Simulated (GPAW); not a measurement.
LiMoO2 (C2/m) has these Li sites:
A. atom 7: 4 O at 2.15 Å and 2 O at 2.18 Å (octahedral, site symmetry 2/m), then 4 Li at 2.94 Å and 2 Mo at 2.97 Å
B. atom 8: 2 O at 1.99 Å and 4 O at 2.31 Å (distorted octahedral, site symmetry 2/m), then 4 Li at 2.94 Å and 2 Li at 3.11 Å

Their Li K edges were computed (GPAW, LDA, excited-electron core hole (neutral cell), 32-atom cell with 6.8 Å between holes, 3×4×3 k points, dipole transitions, Gaussian full width 0.9 eV up to 4 eV, rising linearly to 3.5 eV at 25 eV) and are given in random order.

On one photon-energy scale, from the lowest onset; each scaled to a mean of 1 over its first 20 eV.

| E (eV) | spectrum 1 | spectrum 2 |
| --- | --- | --- |
| -2.0 | 0.00 | 0.00 |
| -1.5 | 0.00 | 0.00 |
| -1.0 | 0.00 | 0.00 |
| -0.5 | 0.01 | 0.00 |
| 0.0 | 0.05 | 0.05 |
| 0.5 | 0.23 | 0.21 |
| 1.0 | 0.77 | 0.57 |
| 1.5 | 1.46 | 1.25 |
| 2.0 | 1.53 | 1.54 |
| 2.5 | 1.01 | 0.89 |
| 3.0 | 1.02 | 0.55 |
| 3.5 | 2.67 | 1.40 |
| 4.0 | 3.79 | 3.09 |
| 4.5 | 2.73 | 3.76 |
| 5.0 | 1.74 | 3.17 |
| 5.5 | 1.55 | 2.73 |
| 6.0 | 1.59 | 2.26 |
| 6.5 | 1.56 | 1.87 |
| 7.0 | 1.57 | 1.83 |
| 7.5 | 1.66 | 1.75 |
| 8.0 | 1.70 | 1.55 |
| 8.5 | 1.53 | 1.35 |
| 9.0 | 1.33 | 1.14 |
| 9.5 | 1.25 | 0.91 |
| 10.0 | 1.20 | 0.75 |
| 10.5 | 1.06 | 0.65 |
| 11.0 | 0.86 | 0.55 |
| 11.5 | 0.65 | 0.48 |
| 12.0 | 0.49 | 0.42 |
| 12.5 | 0.38 | 0.37 |
| 13.0 | 0.32 | 0.32 |
| 13.5 | 0.29 | 0.29 |
| 14.0 | 0.27 | 0.27 |
| 14.5 | 0.26 | 0.27 |
| 15.0 | 0.26 | 0.27 |
| 15.5 | 0.26 | 0.27 |
| 16.0 | 0.26 | 0.27 |
| 16.5 | 0.28 | 0.29 |
| 17.0 | 0.30 | 0.31 |
| 17.5 | 0.32 | 0.34 |
| 18.0 | 0.33 | 0.37 |
| 18.5 | 0.35 | 0.40 |
| 19.0 | 0.37 | 0.43 |
| 19.5 | 0.39 | 0.45 |
| 20.0 | 0.41 | 0.48 |
| 20.5 | 0.43 | 0.51 |
| 21.0 | 0.45 | 0.54 |
| 21.5 | 0.47 | 0.56 |
| 22.0 | 0.50 | 0.57 |
| 22.5 | 0.52 | 0.56 |
| 23.0 | 0.55 | 0.55 |
| 23.5 | 0.58 | 0.52 |
| 24.0 | 0.60 | 0.49 |
| 24.5 | 0.62 | 0.46 |
| 25.0 | 0.62 | 0.44 |
| 25.5 | 0.61 | 0.42 |
| 26.0 | 0.59 | 0.41 |
| 26.5 | 0.57 | 0.40 |
| 27.0 | 0.54 | 0.39 |
| 27.5 | 0.50 | 0.39 |
| 28.0 | 0.47 | 0.38 |
| 28.5 | 0.45 | 0.38 |
| 29.0 | 0.43 | 0.38 |
| 29.5 | 0.41 | 0.37 |
| 30.0 | 0.39 | 0.37 |
| 30.5 | 0.38 | 0.37 |
| 31.0 | 0.36 | 0.37 |
| 31.5 | 0.34 | 0.38 |
| 32.0 | 0.33 | 0.38 |

Q: Which spectrum belongs to which site?

Spectrum 1 is B (onset at +0.05 eV, maxima 1.7 eV (1.60), 3.9 eV (3.81) and 7.8 eV (1.71) above its own zero). Spectrum 2 is A (onset at +0.00 eV, maxima 1.9 eV (1.58), 4.4 eV (3.77) and 22.2 eV (0.57) above its own zero).

What the underlying runs cost (GPAW, LDA, LiMoO2, cutoff 500 eV), all on 4 MPI ranks of Arm Neoverse N1, shared host:

| run | atoms | k-mesh | spectrum's k-mesh | empty bands | core hole | runs | wall time |
| --- | --- | --- | --- | --- | --- | --- | --- |
| SCF | 8 | 8×8×5 | – | – | – | 1 | 2.2 min |
| core-level spectrum | 32 | 3×3×3 | 3×4×3 | 235 | XCH | 2 | 26 to 27 min each |

[Hosts, paths, dates, database ids (printed as entryN), source tags and the programs' standing remarks are cut or masked in the printed files.]

[Lists of maxima count a maximum above −3 eV only where it reaches 4 % of the highest in the window and stands out from its surroundings by 2 % of it (1.5 % where it reaches 55 %); shoulders and weaker maxima are passed over, and of the rest the first, up to two pre-edge ones and the few strongest are named.]
